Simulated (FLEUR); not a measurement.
# Fe3Ge: energy against a fixed spin moment, part 2 of 2

Aim: the energy of Fe3Ge as a function of its total spin moment.

FLEUR MaX-R8.1; PBE; all-electron FLAPW, Dirac cores, scalar-relativistic bands.

So far, magnetization (μB): step 2 (the free run) 6.56.

## (4) Moment fixed at 6.643 μB

Two Fermi energies hold the total moment; the run starts from the free run's density.

inp.xml

```
<?xml version="1.0" encoding="UTF-8" standalone="no"?>
<fleurInput fleurInputVersion="0.39">
   <comment>
      Fe3Ge
   </comment>
   <calculationSetup>
      <cutoffs Kmax="3.6" Gmax="10.8" GmaxXC="10.8" numbands="0"/>
      <scfLoop itmax="90" minDistance="0.00002" maxIterBroyd="15" imix="Anderson" alpha="0.05" precondParam="0.0" spinf="2.0" sdNocoIR="T"/>
      <coreElectrons ctail="T" frcor="F" kcrel="0" coretail_lmax="0"/>
      <xcFunctional name="pbe" relativisticCorrections="F"/>
      <magnetism jspins="2" fixed_moment="6.643"/>
      <soc l_soc="F" theta="0.0" phi="0.0" spav="F"/>
      <expertModes spex="0" secvar="F"/>
      <geometryOptimization l_f="F" forcealpha="1.0" forcemix="BFGS" epsdisp="0.00001" epsforce="0.00001"/>
      <ldaU l_linMix="F" mixParam="0.05" spinf="1.0"/>
   </calculationSetup>
   <cell>
      <bzIntegration valenceElectrons="62.0" mode="hist" fermiSmearingEnergy="0.00110248">
         <kPointListSelection listName="default-1"/>
         <xi:include xmlns:xi="http://www.w3.org/2001/XInclude" href="kpts.xml"> </xi:include>
      </bzIntegration>
      <xi:include xmlns:xi="http://www.w3.org/2001/XInclude" href="sym.xml"> </xi:include>
      <bulkLattice scale="1.0">
         <bravaisMatrix>
            <row-1>    6.9173434617558840     0.0000000000000000     0.0000000000000000</row-1>
            <row-2>    0.0000000000000000     6.9173434617558840     0.0000000000000000</row-2>
            <row-3>    0.0000000000000000     0.0000000000000000     6.9173434617558840</row-3>
         </bravaisMatrix>
      </bulkLattice>
   </cell>
   <atomSpecies>
      <species name="Iron (Fe) 2.800" element="Fe" atomicNumber="26">
         <mtSphere radius="2.38" gridPoints="787" logIncrement="0.016"/>
         <atomicCutoffs lmax="8" lnonsphr="6"/>
         <electronConfig flipSpins="F">
            <coreConfig>(1s1/2) (2s1/2) (2p1/2) (2p3/2)</coreConfig>
            <valenceConfig>(3s1/2) (3p1/2) (3p3/2) (4s1/2) (3d3/2) (3d5/2)</valenceConfig>
            <stateOccupation state="(3d3/2)" spinUp="1.4" spinDown="1.0"/>
            <stateOccupation state="(3d5/2)" spinUp="3.0" spinDown="0.6"/>
         </electronConfig>
         <energyParameters s="4" p="4" d="3" f="4"/>
         <lo type="SCLO" l="0" n="3" eDeriv="0"/>
         <lo type="SCLO" l="1" n="3" eDeriv="0"/>
      </species>
      <species name="Germanium (Ge)" element="Ge" atomicNumber="32">
         <mtSphere radius="2.38" gridPoints="787" logIncrement="0.016"/>
         <atomicCutoffs lmax="8" lnonsphr="6"/>
         <electronConfig flipSpins="F">
            <coreConfig>(1s1/2) (2s1/2) (2p1/2) (2p3/2) (3s1/2) (3p1/2) (3p3/2)</coreConfig>
            <valenceConfig>(4s1/2) (3d3/2) (3d5/2) (4p1/2) (4p3/2)</valenceConfig>
            <stateOccupation state="(4p1/2)" spinUp="0.333333" spinDown="0.333333"/>
            <stateOccupation state="(4p3/2)" spinUp="0.666667" spinDown="0.666667"/>
         </electronConfig>
         <energyParameters s="4" p="4" d="3" f="4"/>
      </species>
   </atomSpecies>
   <atomGroups>
      <atomGroup species="Iron (Fe) 2.800">
         <relPos label="                   1">.0000000000 1.000/2.000 1.000/2.000</relPos>
         <relPos label="                   2">1.000/2.000 1.000/2.000 .0000000000</relPos>
         <relPos label="                   3">1.000/2.000 .0000000000 1.000/2.000</relPos>
         <force calculate="T" relaxXYZ="TTT"/>
      </atomGroup>
      <atomGroup species="Germanium (Ge)">
         <relPos label="                   4">.0000000000 .0000000000 .0000000000</relPos>
         <force calculate="T" relaxXYZ="TTT"/>
      </atomGroup>
   </atomGroups>
   <output dos="F" band="F" slice="F">
      <bandDOS minEnergy="-.5*Htr" maxEnergy="0.5*Htr" sigma="0.015" storeEVData="T"/>
      <plotting iplot="0" polar="F">
         <plot TwoD="T" vec1="  1.0  0.0  0.0" vec2="  0.0  1.0  0.0" vec3="  0.0  0.0  1.0" zero="  0.0  0.0  0.0" file="plot"/>
      </plotting>
      <moessbauerParams electricFieldGradient="F" isomerShift="F" coreHyperfine="F" valenceHyperfine="F"/>
   </output>
</fleurInput>
```

The run is started by

```sh
> OMP_NUM_THREADS=1 mpirun -n 4 fleur_MPI > fleur.log
```

What it wrote:

```text
[banner, memory and clock lines left out]
Welcome to FLEUR        (www.flapw.de)
      MaX-Release 8.1          (www.max-centre.eu)

 ========== k-point set info ==========
 Selected k-point list: default-1
 k-point list type: mesh
 0 x 0 x 0
 Number of k points: 36

 [... set-up left out ...]
 Iteration:     1   Distance:       0.72476110 me/bohr^3
 Iteration:     2   Distance:       0.69264408 me/bohr^3
 Iteration:     3   Distance:       0.05274657 me/bohr^3
 Iteration:     4   Distance:       0.03193256 me/bohr^3
 Iteration:     5   Distance:       0.01730041 me/bohr^3
 Iteration:     6   Distance:       0.01527716 me/bohr^3
 Iteration:     7   Distance:       0.00476750 me/bohr^3
 Iteration:     8   Distance:       0.00137098 me/bohr^3
 Iteration:     9   Distance:       0.00082947 me/bohr^3
 Iteration:    10   Distance:       0.00040035 me/bohr^3
 Iteration:    11   Distance:       0.00022502 me/bohr^3
 Iteration:    12   Distance:       0.00006424 me/bohr^3
 Iteration:    13   Distance:       0.00001053 me/bohr^3

 ********************************************************************
 Run finished successfully
 Stop message:
   all done
 ********************************************************************

--- out.xml (last complete iteration) ---
<iteration numberForCurrentRun="   13" overallNumber="   36">
         [... left out ...]
         <bandgap value="0.0250533598" units="eV"/>
         <sumValenceSingleParticleEnergies value="-21.3000897111" units="Htr"/>
         <bandgap value="0.0692278799" units="eV"/>
         <sumValenceSingleParticleEnergies value="-43.1836769793" units="Htr"/>
         <FermiEnergy value="0.3858225899" units="Htr"/>
         <FixedTotalMoment fermiEnergyUp="0.3884626487" fermiEnergyDown="0.3858225899" units="Htr"/>
         [... left out ...]
         <magneticMomentsInMTSpheres units="muBohr">
            <globalMagMoment atomType="1" vec="0.00000   0.00000   2.29434"/>
            <globalMagMoment atomType="2" vec="0.00000   0.00000  -0.14082"/>
         </magneticMomentsInMTSpheres>
         [... left out ...]
         <totalEnergy value="    -5917.5011675888" units="Htr">
            <sumOfEigenvalues value="    -3408.2729307524">
               <coreElectrons value="-3365.0892537731"/>
               <valenceElectrons value="-43.1836769793"/>
            </sumOfEigenvalues>
         [... left out ...]
            <freeEnergy value="-5917.5014319829"/>
            <extrapolationTo0K value="-5917.5012997859"/>
         </totalEnergy>
         <densityConvergence units="me/bohr^3">
            <chargeDensity spin="1" distance="0.0000083725"/>
            <chargeDensity spin="2" distance="0.0000063343"/>
            <overallChargeDensity distance="0.0000104625"/>
            <spinDensity distance="0.0000105348"/>
         </densityConvergence>
      </iteration>
```

Run time: 14 s. Hardware: 4 MPI ranks of Arm Neoverse V1, shared host; peak memory 0.21 GiB; 57 s of CPU time.

Read from the output:

```
magnetization : 6.643 μB
```

Its energy lies +1.5 meV a cell from the free run's.

## (5) Moment fixed at 5.536 μB

inp.xml, as its differences from that of step 4:

```diff
@@ -10,3 +10,3 @@
       <xcFunctional name="pbe" relativisticCorrections="F"/>
-      <magnetism jspins="2" fixed_moment="6.643"/>
+      <magnetism jspins="2" fixed_moment="5.536"/>
       <soc l_soc="F" theta="0.0" phi="0.0" spav="F"/>
```

What it wrote:

```text
[banner, memory and clock lines left out]
Welcome to FLEUR        (www.flapw.de)
      MaX-Release 8.1          (www.max-centre.eu)

 ========== k-point set info ==========
 Selected k-point list: default-1
 k-point list type: mesh
 0 x 0 x 0
 Number of k points: 36

 [... set-up left out ...]
 Iteration:     1   Distance:       9.61799916 me/bohr^3
 Iteration:     2   Distance:       9.18814392 me/bohr^3
 Iteration:     3   Distance:       1.58175086 me/bohr^3
 Iteration:     4   Distance:       0.69220375 me/bohr^3
 Iteration:     5   Distance:       0.53366369 me/bohr^3
[...]
<sumOfEigenvalues value="    -3408.4943469049">
               <coreElectrons value="-3365.2473115686"/>
               <valenceElectrons value="-43.2470353363"/>
            </sumOfEigenvalues>
         [... left out ...]
            <freeEnergy value="-5917.4954470062"/>
            <extrapolationTo0K value="-5917.4951478576"/>
         </totalEnergy>
         <densityConvergence units="me/bohr^3">
            <chargeDensity spin="1" distance="0.0000089990"/>
            <chargeDensity spin="2" distance="0.0000092117"/>
            <overallChargeDensity distance="0.0000159797"/>
            <spinDensity distance="0.0000087364"/>
         </densityConvergence>
      </iteration>
```

Run time: 19 s. Hardware: 4 MPI ranks; peak memory 0.21 GiB; 77 s of CPU time.

This step gave:

```
magnetization : 5.536 μB
```

Its energy lies +164.4 meV a cell from the free run's.

## (6) Moment fixed at 7.75 μB

inp.xml, as its differences from that of step 5:

```diff
@@ -10,3 +10,3 @@
       <xcFunctional name="pbe" relativisticCorrections="F"/>
-      <magnetism jspins="2" fixed_moment="5.536"/>
+      <magnetism jspins="2" fixed_moment="7.75"/>
       <soc l_soc="F" theta="0.0" phi="0.0" spav="F"/>
```

What it wrote:

```text
[banner, memory and clock lines left out]
Welcome to FLEUR        (www.flapw.de)
      MaX-Release 8.1          (www.max-centre.eu)

 ========== k-point set info ==========
 Selected k-point list: default-1
 k-point list type: mesh
 0 x 0 x 0
 Number of k points: 36

 [... set-up left out ...]
 Iteration:     1   Distance:      10.05839506 me/bohr^3
 Iteration:     2   Distance:       9.61648224 me/bohr^3
 Iteration:     3   Distance:       2.12674238 me/bohr^3
 Iteration:     4   Distance:       0.46834969 me/bohr^3
 Iteration:     5   Distance:       0.38648871 me/bohr^3
[...]
<sumOfEigenvalues value="    -3408.1097611583">
               <coreElectrons value="-3364.9342789990"/>
               <valenceElectrons value="-43.1754821594"/>
            </sumOfEigenvalues>
         [... left out ...]
            <freeEnergy value="-5917.4958112493"/>
            <extrapolationTo0K value="-5917.4956250874"/>
         </totalEnergy>
         <densityConvergence units="me/bohr^3">
            <chargeDensity spin="1" distance="0.0000048883"/>
            <chargeDensity spin="2" distance="0.0000061974"/>
            <overallChargeDensity distance="0.0000068201"/>
            <spinDensity distance="0.0000088370"/>
         </densityConvergence>
      </iteration>
```

It took 16 s on 4 MPI ranks; peak memory 0.21 GiB; 65 s of CPU time.

Numbers from this step:

```yaml
magnetization: 7.75 μB
```

Its energy lies +154.5 meV a cell from the free run's.

## (7) E(M)

The other moments were run in the same way.

The energy over the lowest by total spin moment:

| total spin moment (μB a cell) | energy over the lowest (meV a cell) |
| --- | --- |
| 0.00 | 1476 |
| 1.11 | 1375 |
| 2.21 | 1101 |
| 3.32 | 753 |
| 4.43 | 418 |
| 5.54 | 164 |
| 6.56 | 0 |
| 6.64 | 1.52 |
| 7.75 | 154 |
| 8.86 | 726 |

Table of moment, largest sphere moment by total spin moment:

| total spin moment (μB a cell) | moment, largest sphere moment (μB) |
| --- | --- |
| 0.00 | 0 |
| 1.11 | 0.397 |
| 2.21 | 0.782 |
| 3.32 | 1.15 |
| 4.43 | 1.53 |
| 5.54 | 1.92 |
| 6.56 | 2.27 |
| 6.64 | 2.29 |
| 7.75 | 2.63 |
| 8.86 | 2.93 |

## (8) What came out

```
moment of the free run     : 6.56 μB a cell
moment of the lowest point : 6.56 μB a cell
energy of the spinless run : 1476 meV a cell over the lowest
```

In words: The lowest point lies 1476 meV a cell under the spinless run, in free energy at a smearing of 0.03 eV. The point at zero is the spinless run. Opposed orders, which also have no total moment, were not run.

[Logs and program files are shortened in this print: banners, set-up blocks, solver, clock and traceback lines can be left out without a mark of their own.]

[Logs are printed without paths, hosts, clocks, repeated set-up lines and the standing remarks that a program may print on its own settings, such as how far it seeks lower states.]

[Hosts, paths, dates, database ids (printed as entryN), source tags and the programs' standing remarks are cut or masked in the printed files.]

[Where a cell is said to come from a database of computed structures, the database is the Materials Project.]
